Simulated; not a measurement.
# LiCN (Pnma): what relaxation changes, and what the functional changes

Aim: a relaxed structure, and a measure of how much its gap and residual forces hang on the functional.

Main program and level: unnamed code; Kohn-Sham DFT, LDA, PAW set soft_1, plane waves; other functionals as single points.

### Step 1. The starting structure

The cell holds 72 atoms: 24 Li, 24 C and 24 N. Cell: a = 8.730 Å, b = 11.190 Å, c = 13.040 Å, α = 90.0°, β = 90.0°, γ = 90.0°. LiCN, space group Pnma, entry of the Crystallography Open Database, 1 x 3 x 2 conventional cells; every coordinate displaced by a Gaussian of 0.06 A.

### Step 2. The script

ASE makes the structure inside the script; the seeds are typed, so the same atoms come back each time. The 2×1×1 mesh puts more points along the shorter directions, so that along the periodic directions points times cell width come to 11.1 Å or more. A smearing of 0.05 eV is typed, for levels that come near the Fermi level; it changes nothing where a wide gap is open. The PAW files are read from a folder beside the script (unnamed code's set soft_1), and the density starts from superposed atoms. These files were made with PBE and serve the other functionals as an approximation. No cutoff is typed, so the potentials' recommended one is used (420 eV, 500 eV under r2SCAN). Relaxations have a force tolerance of 0.05 eV/Å and at most 150 steps, with the cell free. Other functionals then run as single points, where residual forces and pressure hint at how far their own minimum lies, scaled by the stiffness.

Contents of study.py:

```python
import time
import warnings
import numpy as np
from ase.neighborlist import neighbor_list
from ase.spacegroup import crystal
import dft as az

warnings.simplefilter("ignore", az.DeckWarning)
u = crystal(['Li', 'C', 'N'], [[0.374, 0.25, 0.471], [0.19, 0.25, 0.261], [0.094, 0.25, 0.142]],
            spacegroup=62, setting=1, cellpar=[8.73, 3.73, 6.52, 90, 90, 90])
atoms = u.repeat([1, 3, 2])
atoms.rattle(0.06, seed=40233)
atoms.wrap()
bond_cut = {('C', 'N'): 1.62, ('Li', 'N'): 2.65}  # longest bond (A)
print(f"{len(atoms)} atoms ({atoms.get_chemical_formula()}), volume {atoms.get_volume():.1f} A^3")

def setup(atoms):
    return (
        az.Crystal.from_ase(atoms)
        .calculation()
        .functional("lda")
        .pseudopotentials("paw", paw={"folder": "./paw"}, xc_functional="pbe")
        .kpoints(2, 1, 1)
        .occupations("gaussian", width=0.05)
    )

def relaxed(atoms):
    steps = []
    calc = setup(atoms).relax(force_tolerance=0.05, max_steps=150, cell=True).forces()
    keep = lambda event: steps.append(event["data"]) if event["event"] == "relax_step" and event["data"].get("accepted", True) else None
    try:
        az.Session.from_yaml(calc.to_yaml()).plan(threads=4).execute(on_event=keep)
    except az.NonConvergedError as error:
        print("relaxation stopped at the step limit:", str(error).split(". ")[0])
    final = atoms.copy()
    final.set_cell(steps[-1].get("cell_ang", atoms.cell))
    final.positions = steps[-1]["positions_ang"]
    print(f"{len(steps)} steps, energy change {steps[-1]['lagrangian_ev'] - steps[0]['lagrangian_ev']:+.3f} eV, largest force component {steps[-1]['allowed_force_max_ev_ang']:.3f} eV/A", flush=True)
    return final

def gap_of(report):
    e = np.concatenate(report["eigenvalues_ev"]); f = np.concatenate(report["occupations"])
    f = f / f.max()  # a half-filled level counts on both sides, so the gap is then zero
    return e[f > 0.3].max(), e[f < 0.7].min()

free = atoms.copy()
free.set_constraint()
before = setup(free).forces().band_table().stress().run(threads=4).report
start = time.time()
final = relaxed(atoms)
final.set_constraint()
print(f"relaxation took {time.time() - start:.0f} s; cell now", final.cell.cellpar().round(3))
after = setup(final).forces().band_table().stress().run(threads=4).report
print("              F (eV/atom)  largest force  gap (eV)  P (GPa)")
for name, r in (("as built", before), ("relaxed", after)):
    homo, lumo = gap_of(r)
    print(f"{name:12s} {r['free_energy_ev'] / len(atoms):12.5f} {np.linalg.norm(r['forces_ev_ang'], axis=1).max():14.3f} {max(lumo - homo, 0):9.3f} {np.trace(r['stress_gpa']) / 3:8.2f}")

def bonds(a):
    i, j, d = neighbor_list("ijd", a, bond_cut)
    pair = np.array(["-".join(sorted(p)) for p in zip(np.array(a.symbols)[i], np.array(a.symbols)[j])])
    return {str(p): (int((pair == p).sum() // 2), round(float(d[pair == p].mean()), 3), round(float(d[pair == p].std()), 3)) for p in sorted(set(pair))}

print("bonds as built (count, mean, spread):", bonds(atoms))
print("bonds relaxed:                       ", bonds(final))
print("other functionals on the relaxed geometry")
print("    functional  rms force (eV/A)  gap (eV)  P (GPa)  time (s)")
for xc, vdw in [("pbesol", None), ("pbe", "d4"), ("r2scan", "d4")]:
    start = time.time()
    try:
        r = setup(final).functional(xc, dispersion=vdw or 'none').forces().band_table().stress().run(threads=4).report
    except az.DftError as error:
        print(xc, 'failed:', str(error)[:110])
        continue
    homo, lumo = gap_of(r)
    print(f"{xc + ('+' + vdw if vdw else ''):>14s} {np.sqrt(np.mean(np.square(r['forces_ev_ang']))):17.3f} {max(lumo - homo, 0):9.3f} {np.trace(r['stress_gpa']) / 3:8.2f} {time.time() - start:9.1f}", flush=True)
```

Run with:

```bash
> python study.py
```

The log of the run:

```text
72 atoms (C24Li24N24), volume 1273.9 A^3
11 steps, energy change -10.428 eV, largest force component 0.012 eV/A
relaxation took 93 s; cell now [ 8.531 10.645 12.538 90.001 90.002 89.99 ]
              F (eV/atom)  largest force  gap (eV)  P (GPa)
as built       -272.82733         40.180     4.997     3.30
relaxed        -272.97217          0.012     5.289    -0.02
bonds as built (count, mean, spread): {'C-N': (24, 1.144, 0.067), 'Li-N': (72, 2.15, 0.1)}
bonds relaxed:                        {'C-N': (24, 1.167, 0.0), 'Li-N': (72, 2.055, 0.043)}
other functionals on the relaxed geometry
    functional  rms force (eV/A)  gap (eV)  P (GPa)  time (s)
        pbesol             0.265     5.396     2.50       9.2
        pbe+d4             0.308     5.472     2.81       9.6
     r2scan+d4             0.104     5.914     1.57      25.9
```

Wall time 2.6 min (4 threads of AMD EPYC 7B13 (Zen 3), shared host); peak memory 4.8 GiB; 10 min of CPU time.

### Step 3. What the run shows

| cell as run | before | after | change |
| --- | --- | --- | --- |
| a (Å) | 8.730 | 8.531 | -2.3 % |
| b (Å) | 11.190 | 10.645 | -4.9 % |
| c (Å) | 13.040 | 12.538 | -3.8 % |
| volume (Å³/atom) | 17.69 | 15.82 | -10.6 % |

The atoms that moved most (Å, as changes of fractional coordinates times the final cell):

| atom | dx | dy | dz | length |
| --- | --- | --- | --- | --- |
| C66 | -0.012 | -0.039 | 0.283 | 0.286 |
| N46 | 0.195 | -0.039 | 0.166 | 0.259 |
| N47 | 0.199 | 0.025 | -0.151 | 0.251 |
| C44 | 0.024 | 0.045 | -0.229 | 0.235 |
| Li25 | 0.062 | -0.033 | 0.211 | 0.223 |
| C18 | 0.072 | 0.066 | 0.198 | 0.221 |
| Li3 | -0.184 | 0.056 | -0.098 | 0.216 |
| Li38 | -0.024 | 0.043 | 0.187 | 0.193 |

These labels count atoms from 1, where the script counts from 0.

### Step 4. Summary of results

| Property | Result |
| --- | --- |
| energy gained by relaxing | 145 meV/atom |
| largest force | 40 → 0.012 eV/Å |
| gap on the mesh | 5.00 → 5.29 eV |
| pressure | 3.30 → -0.02 GPa |
| residual force on the relaxed geometry | 0.10 eV/Å (r2SCAN+D4) to 0.31 eV/Å (PBE+D4) |
| gap under the other functionals | 5.40 eV (PBEsol) to 5.91 eV (r2SCAN+D4) |
| pressure under the other functionals | 1.6 GPa (r2SCAN+D4) to 2.8 GPa (PBE+D4), against 0.0 GPa for the relaxing one |

**Reading.** Relaxing lowers the energy by 145 meV/atom over 11 accepted steps, the start counted, which includes undoing the random displacements of the start. The cell shrank by 10.6 % in volume. Mean bond lengths within the typed cutoffs (spread in brackets): C-N 1.144 (0.067) → 1.167 (0.000) Å; Li-N 2.150 (0.100) → 2.055 (0.043) Å. Relaxing widens the gap by 0.29 eV. On that geometry PBE+D4 leaves the largest residual forces, 0.31 eV/Å r.m.s. against 0.0025 for the functional that relaxed it. The other functionals move the gap by up to 0.62 eV, against 0.29 eV for the relaxation. Part of the relaxation's effect on the gap and on the spread of bonds only undoes the random displacements. Unless the band edges fold onto the sampled k-points, the gap at this level is narrower than the printed one, by up to an eV in wide bands, and a small gap may close. Local and semilocal functionals put gaps too low. The files' partial waves and projectors were made with PBE, which enters the differences between functionals, as does r2SCAN's higher cutoff. LDA overbinds, weakly bound solids most, which accounts for much of the shrinkage. The k-sampling is coarse for a crystal this narrow and wasn't tested: pressures can be off by a GPa or more, gaps can be off by tenths of an eV or more and small forces by their own size; differences on the same mesh are the more reliable part, a hybrid's apart.

[Logs are printed without paths, hosts, clocks, repeated set-up lines and the standing remarks that a program may print on its own settings, such as how far it seeks lower states.]

[Hosts, paths, dates, database ids (printed as entryN), source tags and the programs' standing remarks are cut or masked in the printed files.]

[Scripts of this kind were picked in part by their result: those with far moves, changed bonds, near-zero gaps or large misses at database cells are mostly left out.]
